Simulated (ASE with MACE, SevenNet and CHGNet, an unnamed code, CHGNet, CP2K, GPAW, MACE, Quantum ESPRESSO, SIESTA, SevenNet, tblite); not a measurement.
**BPO4 (I-4) (96 atoms) in machine-learned potentials**

Wanted: machine-learned potentials inputs and outputs for BPO4 (I-4) (96 atoms), checked against a plane-wave reference.

Method: the method is named at each step, in ASE with MACE, SevenNet and CHGNet.

The database entry behind the starting cell is an old determination (1934), so it need not match the best structure at ambient conditions.

### Step 1. Starting point

The cell holds 96 atoms: 16 B, 16 P and 64 O. Cell: a = 8.664 Å, b = 8.664 Å, c = 13.280 Å, α = 90.0°, β = 90.0°, γ = 90.0°. It derives from BPO4 (I-4), repeated 2×2×2. BPO4, space group I-4, structure from the Crystallography Open Database, 2 x 2 x 2 conventional cells; every coordinate displaced by a Gaussian of 0.01 Å. Then every atom was moved at random, 0.02 Å r.m.s. a Cartesian component.

The yardstick, on the same geometry:

```
method                                           : Kohn-Sham DFT, PBE, PAW, plane waves (unnamed code); cutoff 420 eV, Γ point, fermi-dirac smearing of 0.05 eV; PAW set soft_2
r.m.s. force component                           : 1.301 eV/Å
longest force                                    : 7.245 eV/Å
pressure                                         : 9.315 GPa
gap (highest filled to lowest empty level) : 7.163 eV
SCF cycles                                       : 8
time                                             : 6.8 s on 8 threads of Arm Neoverse V2, shared host
CPU time                                         : 48 s
```

### Step 2. MACE MP-0b2 small potential

Method: machine-learned interatomic potential MACE MP-0b2 small, trained on PBE(+U) plane-wave data.

Input file run.py:

```python
import numpy as np
from ase.io import read
import mlip  # loads the published weights by name

atoms = read("structure.xyz")
atoms.calc = mlip.calc("mace-mp-0b2-small")
energy = atoms.get_potential_energy()
forces = atoms.get_forces()
print(f"energy {energy:.6f} eV")
print("forces (eV/A)")
for i, (a, f) in enumerate(zip(atoms, forces)):
    print(f"{i:4d} {a.symbol:2s} {f[0]:10.5f} {f[1]:10.5f} {f[2]:10.5f}")
stress = -atoms.get_stress(voigt=False) * 160.21766
print("stress (GPa, compression positive)")
for row in stress:
    print(" ".join(f"{x:10.4f}" for x in row))
```

Input file structure.xyz:

```xyz
96
Lattice="8.66400 0.00000 0.00000 0.00000 8.66400 0.00000 0.00000 0.00000 13.28000" Properties=species:S:1:pos:R:3 pbc="T T T"
B 0.01923 2.16141 1.67262
B 2.16635 8.63012 4.94547
P 8.65291 0.00182 13.25902
P 2.20854 2.15985 3.34696
O 0.55311 1.09860 0.86214
O 3.72708 3.22145 0.88073
O 1.10076 3.72283 5.74320
O 3.23973 0.58855 5.81930
O 2.79648 3.26217 4.19688
O 1.58439 1.00156 4.15983
O 3.30211 1.58413 2.48774
O 1.04462 2.81597 2.40434
B 0.00295 2.12840 8.28353
B 2.17657 0.01265 11.60194
P 8.65603 8.65326 6.63163
P 2.21201 2.20040 9.94752
O 0.57720 1.10509 7.46509
O 3.71088 3.18073 7.52724
O 1.13031 3.75541 12.37019
O 3.20837 0.62147 12.42649
O 2.80142 3.31103 10.77353
O 1.55337 1.03829 10.81696
O 3.31511 1.57052 9.11340
O 0.99731 2.74822 9.08259
B 8.65664 6.48717 1.68364
B 2.18619 4.32368 4.98093
P 8.64078 4.34846 13.27296
P 2.16834 6.49670 3.30486
O 0.57390 5.44220 0.85975
O 3.74909 7.56220 0.83186
O 1.08681 8.08689 5.81385
O 3.18125 4.93034 5.73683
O 2.76130 7.66946 4.19728
O 1.59452 5.41422 4.20617
O 3.29397 5.94203 2.48017
O 1.02339 7.11973 2.45189
B 0.00477 6.51619 8.29469
B 2.18610 4.36518 11.63076
P 0.00858 4.32845 6.63827
P 2.15205 6.47565 9.94778
O 0.60865 5.47218 7.49430
O 3.73141 7.55717 7.52259
O 1.08941 8.07935 12.40432
O 3.21764 4.91058 12.37908
O 2.76884 7.60491 10.83914
O 1.52980 5.34370 10.83143
O 3.28470 5.86778 9.12150
O 1.03448 7.09486 9.10742
B 4.34950 2.17657 1.67036
B 6.47911 8.66010 4.98279
P 4.34863 8.65490 13.27137
P 6.45988 2.19208 3.36210
O 4.94342 1.09478 0.88604
O 8.06731 3.23618 0.89401
O 5.45312 3.73210 5.78012
O 7.54790 0.61142 5.76644
[... 36 atom lines left out ...]
O 7.07771 7.64815 10.85042
O 5.87281 5.40270 10.84192
O 7.64962 5.89282 9.10317
O 5.36007 7.11505 9.08193
```

On the command line:

```sh
$ OMP_NUM_THREADS=1 python run.py > output.txt
```

Log:

```text
energy -725.718278 eV
forces (eV/A)
   0 B    -0.74785    0.28790   -0.10690
   1 B    -1.16182    1.32421    1.91355
   2 P    -1.39172   -0.48926    0.66553
   3 P    -3.06366    0.08631   -1.75623
   4 O     0.95312    0.11095   -0.31427
   5 O     0.03938    0.51775   -0.67349
   6 O     0.29000   -0.26606    0.32221
   7 O    -4.23765    2.04848   -2.86344
   8 O     0.39040    0.51250    0.05729
   9 O    -0.53577    1.59321   -0.75568
  10 O     0.17993   -0.91442   -0.13615
  11 O     2.91607   -0.65155    2.71258
  12 B     0.09105    0.55963   -0.05858
  13 B    -0.22646   -0.02448    0.28387
  14 P    -1.65935    1.03156   -0.11095
  15 P    -2.99353   -1.35016   -0.10176
  16 O     0.84663    0.29925    0.28246
  17 O    -0.20707    2.53466   -2.22185
  18 O    -1.85332   -0.68714    2.08321
  19 O     0.74281    0.02829    0.55292
  20 O     0.37847    0.26214    0.04366
  21 O     0.43109    1.65576   -1.41274
  22 O    -0.89007   -1.03669    0.66924
  23 O     2.99550    0.23744    1.92711
[...]
88 O    -0.34292   -1.02817   -1.04952
  89 O    -1.27936   -0.06734    0.17825
  90 O    -0.19970   -0.89918    0.22728
  91 O    -0.69711    1.13662   -0.13798
  92 O     1.38404   -3.18983   -2.75104
  93 O     0.18031    0.86873   -1.11461
  94 O    -1.02235   -0.25999    0.96215
  95 O     2.22860    0.01843    1.84455
stress (GPa, compression positive)
    8.9012    -0.5084     0.3352
   -0.5084     8.4052     1.7149
    0.3352     1.7149     8.1821
```

Banners, paths, timers and routine set-up lines are dropped from the logs unmarked, and long logs keep their key lines alone; longer cuts are marked.

Against the reference:

- r.m.s. force component: 1.301 eV/Å
- r.m.s. difference of force components: 114 meV/Å
- longest difference of force vectors: 415.5 meV/Å
- force difference over r.m.s. force: 8.763 %
- slope of forces against the reference's: 0.9965
- correlation of force components: 0.9962
- pressure: 8.496 GPa
- pressure difference: -0.8191 GPa

Length of the force difference by element (eV/Å):

| element | atoms | mean | most |
| --- | --- | --- | --- |
| B | 16 | 0.100 | 0.15 |
| O | 64 | 0.21 | 0.42 |
| P | 16 | 0.17 | 0.30 |

A closer look about P63, which bears the longest force: 9 atoms, nearest first, numbered in the order of the input, with positions taken from that point.

| atom | x | y | z | distance (Å) | bonds | Fx | Fy | Fz (eV/Å) |
| --- | --- | --- | --- | --- | --- | --- | --- | --- |
| P63 | 0.00 | 0.00 | 0.00 | 0.00 | 4 | 5.26 | -2.25 | 3.96 |
| O8 | -1.05 | 0.56 | -0.79 | 1.43 | 2 | -4.24 | 2.05 | -2.86 |
| O42 | -0.56 | -1.13 | 0.91 | 1.56 | 2 | -0.69 | 0.85 | -1.27 |
| O65 | 0.66 | 1.08 | 0.93 | 1.57 | 2 | -0.02 | -1.39 | -1.68 |
| O79 | 1.16 | -0.61 | -0.86 | 1.57 | 2 | -1.91 | -0.73 | 1.81 |
| B2 | -2.12 | -0.06 | -1.66 | 2.70 | 4 | -1.16 | 1.32 | 1.91 |
| B61 | 0.05 | 2.12 | 1.70 | 2.72 | 4 | -0.19 | -0.17 | -1.02 |
| B50 | 2.19 | -0.03 | -1.63 | 2.73 | 4 | 1.06 | 0.15 | 0.61 |
| B85 | 0.03 | -2.17 | 1.70 | 2.76 | 4 | -0.13 | -0.38 | -0.10 |

Atoms are counted from 1 here, from 0 in the log.

Forces lie 8.8 % from the reference's.

### Step 3. SevenNet l3i5 potential

Method: machine-learned interatomic potential SevenNet l3i5, trained on PBE(+U) plane-wave data.

run.py, as its differences from that of step 2:

```diff
@@ -5,3 +5,3 @@
 atoms = read("structure.xyz")
-atoms.calc = mlip.calc("mace-mp-0b2-small")
+atoms.calc = mlip.calc("7net-l3i5")
 energy = atoms.get_potential_energy()
```

structure.xyz is that of step 2.

Log:

```text
energy -726.795288 eV
forces (eV/A)
   0 B    -0.73493    0.21355   -0.20926
   1 B    -1.01023    1.27107    1.89167
   2 P    -1.31397   -0.42676    0.57058
   3 P    -3.15431    0.15020   -1.74132
   4 O     0.97242    0.21094   -0.19109
   5 O     0.05412    0.49337   -0.66586
   6 O     0.29247   -0.22862    0.27615
   7 O    -4.19547    2.03471   -2.86009
   8 O     0.37301    0.51843    0.03063
   9 O    -0.51550    1.58315   -0.76157
  10 O     0.23416   -0.93939   -0.20434
  11 O     2.88979   -0.70334    2.73930
  12 B     0.10029    0.50617   -0.00727
  13 B    -0.27981   -0.01248    0.23469
  14 P    -1.58754    1.08774    0.00884
  15 P    -3.06077   -1.39591   -0.08049
  16 O     0.82877    0.34505    0.31571
  17 O    -0.17295    2.51315   -2.23484
  18 O    -1.76520   -0.59066    2.03457
  19 O     0.72802    0.03123    0.55131
  20 O     0.42468    0.33002    0.11336
  21 O     0.47232    1.63808   -1.38303
  22 O    -0.75378   -1.00718    0.51986
  23 O     2.91615    0.20731    1.87109
[...]
88 O    -0.33803   -0.98524   -1.01701
  89 O    -1.26101   -0.13877    0.19538
  90 O    -0.16760   -0.87560    0.20033
  91 O    -0.73568    1.12588   -0.16187
  92 O     1.25978   -3.03295   -2.65645
  93 O     0.17602    0.81485   -1.08906
  94 O    -1.00104   -0.24627    0.91372
  95 O     2.15280   -0.00808    1.78441
stress (GPa, compression positive)
    9.1549    -0.5068     0.2459
   -0.5068     8.6521     1.6873
    0.2459     1.6873     7.6915
```

Against the reference:

- r.m.s. force component: 1.268 eV/Å
- r.m.s. difference of force components: 85.98 meV/Å
- longest difference of force vectors: 453.4 meV/Å
- force difference over r.m.s. force: 6.611 %
- slope of forces against the reference's: 0.9734
- correlation of force components: 0.9981
- pressure: 8.499 GPa
- pressure difference: -0.8158 GPa

Against the first run (8.8 %), the force difference from the reference is 6.6 %.

### Step 4. CHGNet 0.3.0 potential

Method: machine-learned interatomic potential CHGNet 0.3.0, trained on PBE(+U) plane-wave data.

run.py, as its differences from that of step 3:

```diff
@@ -5,3 +5,3 @@
 atoms = read("structure.xyz")
-atoms.calc = mlip.calc("7net-l3i5")
+atoms.calc = mlip.calc("chgnet-0.3.0")
 energy = atoms.get_potential_energy()
```

structure.xyz is that of step 3.

Log:

```text
CHGNet v0.3.0 initialized with 412,525 parameters
CHGNet will run on cpu
energy -770.339233 eV
forces (eV/A)
   0 B    -0.57242    0.17938   -0.09405
   1 B    -0.97670    0.98747    1.52600
   2 P    -1.36792   -0.46412    0.55194
   3 P    -3.02195    0.14263   -1.67564
   4 O     0.99389    0.12784   -0.21161
   5 O    -0.04348    0.54804   -0.62662
   6 O     0.22584   -0.36259    0.25281
   7 O    -3.96039    2.04492   -2.67234
   8 O     0.44044    0.47558    0.09440
   9 O    -0.53823    1.50907   -0.65993
  10 O     0.12989   -0.99903   -0.16269
  11 O     2.77334   -0.57153    2.58352
  12 B     0.11627    0.36048    0.01060
  13 B    -0.19800    0.00600    0.18927
  14 P    -1.62713    0.98714   -0.08311
  15 P    -2.99096   -1.31835   -0.12937
  16 O     0.88576    0.34286    0.31851
  17 O    -0.17571    2.47898   -2.16312
  18 O    -1.72037   -0.68661    1.92173
  19 O     0.69450    0.08141    0.51705
  20 O     0.49170    0.30547    0.11544
  21 O     0.37114    1.55856   -1.30259
  22 O    -0.78979   -1.05962    0.52014
  23 O     2.82737    0.25932    1.82491
[...]
88 O    -0.22751   -1.03649   -0.99046
  89 O    -1.25091   -0.15394    0.21930
  90 O    -0.13321   -0.90478    0.14700
  91 O    -0.73526    1.19001   -0.20290
  92 O     1.23346   -2.86059   -2.46396
  93 O     0.09575    0.90602   -1.06451
  94 O    -0.99583   -0.27733    0.88840
  95 O     2.14124   -0.01085    1.72689
stress (GPa, compression positive)
    9.2487    -0.4876     0.2355
   -0.4876     8.7669     1.6095
    0.2355     1.6095     7.7773
```

Compared with the plane-wave run:

| Property | Result |
| --- | --- |
| r.m.s. force component | 1.213 eV/Å |
| r.m.s. difference of force components | 141.9 meV/Å |
| longest difference of force vectors | 740.9 meV/Å |
| force difference over r.m.s. force | 10.91 % |
| slope of forces against the reference's | 0.9289 |
| correlation of force components | 0.9961 |
| pressure | 8.598 GPa |
| pressure difference | -0.7177 GPa |

Against the first run (8.8 %), the force difference from the reference is 11 %.

### Step 5. Side by side

Differences are against the plane-wave reference, forces as r.m.s. over components; share is that over the reference's r.m.s. force, slope the least-squares factor from reference forces to these. Total energies of different programs have different zeros and aren't compared.

| run | Δ force, r.m.s. (meV/Å) | share (%) | slope | Δ pressure (GPa) | cores | CPU time | memory (GiB) |
| --- | --- | --- | --- | --- | --- | --- | --- |
| reference | - | - | - | - | 8 | 48 s | 1.3 |
| MACE MP-0b2 small potential | 114 | 8.76 | 0.997 | -0.819 | 1 | - | - |
| SevenNet l3i5 potential | 86.0 | 6.61 | 0.973 | -0.816 | 1 | - | - |
| CHGNet 0.3.0 potential | 142 | 10.9 | 0.929 | -0.718 | 1 | - | - |

CPU time is summed over cores on a shared host, where runs went side by side, so it is rough. Memory under MPI is the largest rank's times the ranks.

A second geometry, displaced anew (every atom was moved at random, 0.08 Å r.m.s. a Cartesian component), gives an energy difference that all programs can be tested on. The reference puts it at 372.7 meV/atom.

```csv
run,energy less the first geometry's (meV/atom),error (meV/atom),force share at the second geometry (%)
MACE MP-0b2 small potential,363.9,-8.80,6.25
SevenNet l3i5 potential,359.7,-13.0,6.96
CHGNet 0.3.0 potential,346.8,-25.9,8.60
```

### Step 6. Results

| Property | Result |
| --- | --- |
| nearest in forces | SevenNet l3i5 potential, 6.6 % |

**Reading.** Machine-learned potentials differ by 6.6 % (SevenNet l3i5 potential) to 11 % (CHGNet 0.3.0 potential); they were trained on other programs' data. The energy difference between the two geometries, 373 meV/atom in the reference, is met best by MACE MP-0b2 small potential (-8.8) and worst by CHGNet 0.3.0 potential (-25.9). Machine-learned potentials mimic data converged in k, so the reference's own k-point error enters their differences. The published positions, changed by the recipe (random displacements or longer bonds to H), lie far from the minimum at this level of theory. The reference's pressure of 9.3 GPa belongs to a cell and atoms that aren't relaxed at this level. The electronic-structure runs sample only Γ, in a cell whose shortest periodic width is 9 Å.

[Also dropped from logs without a mark: logging warnings of Python, and SIESTA's first energy breakdown and zero terms.]

[Logs are printed without paths, hosts, clocks, repeated set-up lines and the standing remarks that a program may print on its own settings, such as how far it seeks lower states.]

[Hosts, paths, dates, database ids (printed as entryN), source tags and the programs' standing remarks are cut or masked in the printed files.]

[This study's Quantum ESPRESSO runs used version 7.5.]
